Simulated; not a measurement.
# Charge state −1 of Ag_Mg in MgF2 (P4_2/mnm), part 2 of 2

How does the lattice of MgF2 (P4_2/mnm) respond to Ag_Mg at charge −1, and which states lie at the filling edge? The model is a cell of 72 host atoms with 1 Mg taken out and 1 Ag put in.

Plane-wave PAW DFT, PBEsol; relaxation and single points of a defect supercell at fixed charge in a uniform background.

So far: Set-up; Relaxing the atoms, PBEsol.

## (3) Levels and charges at this geometry

Level of this step: plane-wave PAW DFT, PBEsol; single point of a charged defect supercell on the structure relaxed with PBEsol; PAW set soft_1.

The relaxed structure is kept and the sampling changed to a 2×2×2 shifted mesh. This run also reports how far each state near the gap is spread.

The sampling is now a 2×2×2 shifted mesh.

The input, qm1.point/input.yaml:

```yaml
crystal:
  checkpoint: "../qm1.relax.run"
  host: checkpoint
total_charge: -1
basis:
  ecutwfc: 420
  xc_grid: 2
hamiltonian:
  xc: pbesol
  pseudopotentials: { kind: paw, paw: { folder: soft_1 }, xc_functional: pbe }
kpoints:
  mp_grid: { grid: [2, 2, 2], shift: [0.5, 0.5, 0.5] }
scf:
  occupations: { method: fermi_dirac, width: 0.01 }
  max_iter: 80
output:
  forces: true
  eigenvalues: true
  charged_corrections:
    epsilon: [2.03, 2.03, 2.06]
    static_epsilon: [5.73, 5.73, 4.84]
    defect_position: [0.5, 0.5, 0.666667]
  eigenstates: { localisation: true }
  populations: true
  band_densities: [{ bands: [v1, v1] }, { bands: [c1, c1] }]
  write_density: true
  write_potential: true
  volumetric_format: npy
  elf: true
checkpoint:
  read: "../qm1.relax.run"
  write: "../qm1.point.run"
  compress: false
  write_wavefunctions: false
  write_every: 100000
```

On the command line:

```bash
dft run input.yaml --threads 4 --pin off --max-ram 15073MiB --backend cpu --events-out ev --progress --plain --runs-dir out
```

Numbers of over 12 decimals in the logs are rounded to 6 here.

The log of the run:

```text
[...]
crystal.checkpoint: the structure is that of <dir>, a `relax` run, at its step 6: its result, under pbesol at a charge of -1 e; 72 atoms read, 0 with a starting moment; crystal.structure_sha256 for this input is
[...]
Crystal: 72 atoms, lattice volume = 791.292 Å³
Basis set: ecut = 420 eV, 15483 PW (Γ), exchange–correlation on 128×128×128 points (8 copies of the dense FFT grid, shifted against one another)
Bands: 365, of which v1, the nominal top of the filled ones, is band 293 counted from 1 (292 counted from 0)
Symmetry: 1 space group operations
[...]
k-points: 4 of 8 (time reversal used)
[...]
SCF iter   3: F=-90027.773805 eV  HF=-90027.773805 eV  |F-HF|=2.27e-8  |Δ(HF+E_count)|=   4.59e-7  Δρ=2.89e-6  dr2=4.20e-8  ethr=1.71e-11  ⟨swp⟩=11.0  Hψ=9436  notcnv=0
SCF 1 converged in 3 iterations: F = -90027.773805 eV  dr2 = 4.20e-8
[...]
SCF converged after 3 iterations
Free energy (F): -90027.773805 eV
[...]
Internal energy: -90027.773805 eV  (E = F + TS)
E sigma→0 (E₀):  -90027.773805 eV
Fermi energy:    7.901490 eV
[...]
--- Forces (eV/Å), atoms counted from 1 ---
  atom   1  Mg    -0.00035855    -0.00092013    -0.00058548
  atom   2  Mg     0.00000803     0.00006081     0.00584401
  [... 12 atoms left out ...]
  atom  15  F      0.00525254     0.00424449    -0.00050134
  [... 12 atoms left out ...]
  atom  28  F      0.00368301    -0.00351724     0.00052562
  [... 5 atoms left out ...]
  atom  34  F      0.00284035    -0.00411467    -0.00152078
  [... 13 atoms left out ...]
  atom  48  F     -0.00248100     0.00115988     0.00227192
  [... 4 atoms left out ...]
  atom  53  F     -0.00079230    -0.00125724    -0.00029706
  atom  54  F     -0.00228437     0.00258455    -0.00283634
  [... 1 atom left out ...]
  atom  56  Mg    -0.00010387    -0.00002846    -0.01242378
  [... 5 atoms left out ...]
  atom  62  Mg    -0.00037952    -0.00008921     0.01303770
  [... 5 atoms left out ...]
  atom  68  Ag    -0.00129830     0.00117964    -0.00115176
  [... 2 atoms left out ...]
  atom  71  F     -0.00242745    -0.00401089    -0.00210843
  [... 1 atom left out ...]
  max |Σ_I F_I| component: 2.70e-6 eV/Å
[...]
F Makov-Payne    = n/a  (the rows are of the electrons' constant alone; dft place-levels tells what screens the charge)
[...]
--- Band table (eV) ---
[...]
[... further k-points left out ...]
--- Löwdin populations: 72 sites ---
  site symbol       q [e]
     0     Mg      8.3465
     1     Mg      8.3462
  [... 12 atoms left out ...]
    14      F      7.7536
  [... 12 atoms left out ...]
    27      F      7.7655
  [... 5 atoms left out ...]
    33      F      7.7655
  [... 13 atoms left out ...]
    47      F      7.7648
  [... 4 atoms left out ...]
    52      F      7.7764
    53      F      7.7648
  [... 1 atom left out ...]
    55     Mg      8.3449
  [... 5 atoms left out ...]
    61     Mg      8.3449
  [... 5 atoms left out ...]
    67     Ag     18.3145
  [... 2 atoms left out ...]
    70      F      7.7536
  [... 1 atom left out ...]
  spilling = 0.004265 (of n_electrons = 586.000000)
--- Band densities, each state counted as filled ---
  window                                       electrons  max residual (eV)  cut levels
  bands: [v1, v1]                               2.000000             3.3e-9           0
  bands: [c1, c1]                               2.000000             2.5e-4           0
```

Elapsed: 86 s, on 4 threads of Arm Neoverse V1, shared host; peak memory 5 GiB; 5.6 min of CPU time.

Under PBEsol at a 2×2×2 shifted mesh the largest force component on this structure is 0.01 eV/Å.

From eigenstates.tsv, first k-point; energies on the run's zero. The participation number counts the atoms that a state is spread over, of 72; bands count from 0.

```csv
spin,band,energy (eV),occupation,participation,largest share on,share
both,287,2.458,2.00,14.8,F28,0.13
both,288,4.768,2.00,1.2,Ag68,0.91
both,289,4.908,2.00,1.3,Ag68,0.87
both,290,4.963,2.00,1.3,Ag68,0.87
both,291,5.785,2.00,1.6,Ag68,0.77
both,292,6.099,2.00,1.7,Ag68,0.76
both,293,9.707,0.00,43.4,Ag68,0.09
both,294,10.688,0.00,26.9,Ag68,0.15
both,295,11.086,0.00,54.6,F53,0.03
both,296,11.191,0.00,59.1,F3,0.03
both,297,11.800,0.00,43.3,Ag68,0.07
```

Under PBEsol at the first k-point of a 2×2×2 shifted mesh, the highest filled state is spread over 2 of 72 atoms, and the lowest empty one, 3.61 eV above it, is spread over 43 of 72 atoms.

Löwdin populations of the atoms near the centre, and their excess over far atoms of the same element, which can also hold differences between inequivalent host sites (the log counts sites from 0):

```csv
atom,distance from the centre (Å),electrons,excess
Ag68,0.01,18.315,-
F15,2.21,7.754,-0.025
F71,2.21,7.754,-0.025
F28,2.34,7.765,-0.013
F48,2.34,7.765,-0.013
F34,2.35,7.765,-0.013
F54,2.35,7.765,-0.013
Mg56,3.08,8.345,-0.002
```

Smooth density of the highest filled band in the ab plane at fractional z = 0.667, through the centre, with atoms of Mg and F and Ag within 0.45 Å of it.

Values in Å⁻³, 13 rows by 16 columns, each cell a mean:
```
0.0 0.0 0.0 0.0 0.0 0.0 0.0 0.0 0.0 0.0 0.0 0.0 0.0 0.0 0.0 0.0
0.0 0.0 0.0 0.0 0.0 0.0 0.0 0.0 0.0 0.0 0.0 0.0 0.0 0.0 0.0 0.0
0.0 0.0 0.0 0.0 0.0 0.0 0.0 0.0 0.0 0.0 0.0 0.0 0.0 0.0 0.0 0.0
0.0 0.0 0.0 0.0 0.0 0.0 0.0 0.0 0.0 0.0 0.0 0.1 0.0 0.0 0.0 0.0
0.0 0.0 0.0 0.0 0.0 0.0 0.0 0.0 0.0 0.0 0.2 0.0 0.0 0.0 0.0 0.0
0.0 0.0 0.0 0.0 0.0 0.0 0.0 0.2 0.8 0.4 0.0 0.0 0.0 0.0 0.0 0.0
0.0 0.0 0.0 0.0 0.0 0.0 0.1 1.1 1.1 0.2 0.0 0.0 0.0 0.0 0.0 0.0
0.0 0.0 0.0 0.0 0.0 0.0 0.1 0.5 0.1 0.1 0.0 0.0 0.0 0.0 0.0 0.0
0.0 0.0 0.0 0.0 0.0 0.2 0.1 0.0 0.0 0.0 0.0 0.0 0.0 0.0 0.0 0.0
0.0 0.0 0.0 0.0 0.0 0.0 0.0 0.0 0.0 0.0 0.0 0.0 0.0 0.0 0.0 0.0
0.0 0.0 0.0 0.0 0.0 0.0 0.0 0.0 0.0 0.0 0.0 0.0 0.0 0.0 0.0 0.0
0.0 0.0 0.0 0.0 0.0 0.0 0.0 0.0 0.0 0.0 0.0 0.0 0.0 0.0 0.0 0.0
0.0 0.0 0.0 0.0 0.0 0.0 0.0 0.0 0.0 0.0 0.0 0.0 0.0 0.0 0.0 0.0
```
Columns run along a (9.3 Å), rows up along b (9.3 Å). Atoms in or near the plane, at fractional coordinates: Mg at (0.00, 0.00), F at (0.33, 0.33), F at (0.15, 0.15), Mg at (0.00, 0.50), F at (0.35, 0.85), F at (0.15, 0.65), Mg at (0.50, 0.00), F at (0.85, 0.35), F at (0.65, 0.15), Ag at (0.50, 0.50), F at (0.85, 0.85), F at (0.67, 0.67).

Smooth density of the lowest empty band in the ab plane at fractional z = 0.667, through the centre, with atoms of Mg and F and Ag within 0.45 Å of it.

Values in units of 1e-2 Å⁻³, 13 rows by 16 columns, each cell a mean:
```
0.2 0.3 0.3 0.3 0.2 0.1 0.2 0.2 0.2 0.3 0.4 0.3 0.2 0.1 0.1 0.1
0.3 0.3 0.3 0.2 0.1 1.3 0.6 0.2 0.4 0.4 0.3 0.3 0.1 1.4 0.5 0.1
0.3 0.2 0.2 0.2 0.1 1.0 0.4 0.2 0.4 0.3 0.3 0.3 0.1 0.7 0.3 0.1
0.2 0.1 0.3 0.1 0.3 0.4 0.5 0.7 0.5 0.2 0.9 0.3 0.3 0.2 0.2 0.3
0.3 0.2 2.0 0.7 0.3 0.8 1.2 1.5 1.3 0.6 6.2 1.2 0.2 0.4 0.3 0.4
0.2 0.1 0.1 0.2 0.5 1.1 1.5 1.1 1.6 1.5 0.6 0.3 0.3 0.4 0.4 0.3
0.3 0.3 0.4 0.4 0.5 1.0 1.6 2.8 5.2 1.2 1.6 0.8 0.4 0.3 0.3 0.2
0.3 0.4 0.4 0.3 0.2 0.9 0.8 1.6 1.2 1.5 1.3 0.7 0.2 0.5 0.2 0.2
0.3 0.3 0.3 0.3 0.3 5.9 1.7 0.8 1.4 1.2 0.8 0.5 0.2 2.1 0.5 0.2
0.2 0.2 0.1 0.2 0.3 0.2 0.2 0.4 0.6 0.4 0.2 0.2 0.2 0.1 0.1 0.2
0.2 0.2 1.4 0.3 0.2 0.3 0.3 0.4 0.3 0.3 2.0 0.4 0.2 0.3 0.3 0.3
0.2 0.1 0.8 0.2 0.2 0.3 0.4 0.4 0.3 0.1 0.7 0.2 0.2 0.3 0.3 0.3
0.2 0.2 0.2 0.2 0.3 0.3 0.3 0.2 0.2 0.2 0.2 0.2 0.3 0.3 0.3 0.2
```
Columns run along a (9.3 Å), rows up along b (9.3 Å). Atoms in or near the plane, at fractional coordinates: Mg at (0.00, 0.00), F at (0.33, 0.33), F at (0.15, 0.15), Mg at (0.00, 0.50), F at (0.35, 0.85), F at (0.15, 0.65), Mg at (0.50, 0.00), F at (0.85, 0.35), F at (0.65, 0.15), Ag at (0.50, 0.50), F at (0.85, 0.85), F at (0.67, 0.67).

Valence density in the ab plane at fractional z = 0.667, through the centre, with atoms of Mg and F and Ag within 0.45 Å of it. It is the smooth field of the valence electrons, not physical close to the nuclei.

Values in e/Å³, 13 rows by 16 columns, each cell a mean:
```
 6  0  0  0  0  1  0  3  6  0  0  0  0  1  1  3
 0  0  0  0  1  8  4  0  0  0  0  0  1  7  5  0
 0  0  0  0  1  4  2  0  0  0  0  0  1  3  2  0
 0  1  3  1  0  0  0  0  0  1  4  3  0  0  0  0
 0  2  9  3  0  0  0  0  0  1  6  4  0  0  0  0
 3  0  1  0  0  0  0  4  5  1  0  0  0  0  0  2
14  1  0  0  0  0  1 10 15  3  0  0  0  0  0  8
 1  0  0  0  1  1  1  2  2  1  0  0  0  2  1  1
 0  0  0  0  3  9  2  0  0  0  0  0  1  8  4  0
 0  0  0  0  1  2  1  0  0  0  0  0  0  1  1  0
 0  2  7  2  0  0  0  0  0  2  7  3  0  0  0  0
 0  2  6  2  0  0  0  0  0  1  5  2  0  0  0  0
12  1  0  0  0  0  0  7 12  1  0  0  0  0  0  7
```
Columns run along a (9.3 Å), rows up along b (9.3 Å). Atoms in or near the plane, at fractional coordinates: Mg at (0.00, 0.00), F at (0.33, 0.33), F at (0.15, 0.15), Mg at (0.00, 0.50), F at (0.35, 0.85), F at (0.15, 0.65), Mg at (0.50, 0.00), F at (0.85, 0.35), F at (0.65, 0.15), Ag at (0.50, 0.50), F at (0.85, 0.85), F at (0.67, 0.67).

From the caveats of place-levels on the PBEsol run of this state at a 2×2×2 shifted mesh, each cut to its opening words:

- charge −1: its alignment with the host at atomic sites is doubtful: the mean over the far sites moves by +0.0571 eV from their farther parts to their nearer, more than [...]

## (4) What came out

| Property | Result |
| --- | --- |
| charge | −1 |
| total moment | none, the run has no spin polarisation |
| energy gained in the first finished relaxation of this state as set up | 4.80 eV, from the randomly displaced start |
| largest displacement from the ideal sites | 0.36 Å |
| neighbours of Ag68 | F 2.21, F 2.21, F 2.34, F 2.34, F 2.35, F 2.35 Å |
| correction by place-levels, image charge and alignment (PBEsol) | 0.21 eV |
| move of Ag68 off its site | 0.02 Å |
| highest filled state at the first k-point | spread over 2 of 72 atoms |
| lowest empty state at the first k-point | 3.61 eV above it, spread over 43 of 72 atoms |

At charge −1 the cell relaxes by 4.80 eV from its start (a figure that depends in part on that start) in its first finished relaxation; after the last one (PBEsol) atoms stand up to 0.36 Å from the ideal sites; at the first k-point the highest filled state is spread over 2 of 72 atoms and the lowest empty one lies 3.61 eV above it. place-levels (PBEsol) holds charge −1 at 0 μB, and puts (0/−1) at 3.17 eV above the valence top, with a gap of 6.89 eV. The energy fell by 4.803 eV from the randomly displaced start; against the sites as typed, F54 ends farthest off, by 0.36 Å, once the mean shift is taken out. Against a neutral run at the same places, place-levels reads the difference in charge as narrow (1.13 Å where it is widest against the cell, wide from 1.61 Å); the carrier so read can be that of either run. What this leaves open: PBEsol makes the gap too small and tends to spread out bound carriers; spin–orbit coupling, which can matter with heavy atoms, is left out.

[Logs are printed without paths, hosts, clocks, repeated set-up lines and the standing remarks that a program may print on its own settings, such as how far it seeks lower states.]

[Hosts, paths, dates, database ids (printed as entryN), source tags and the programs' standing remarks are cut or masked in the printed files.]

[A defect's name tells the site on which it was built; relaxed atoms can leave that site.]

[For some hosts the program warned that the k-mesh of the response run may be too coarse for force constants and the static dielectric constant; such warnings are not shown here.]
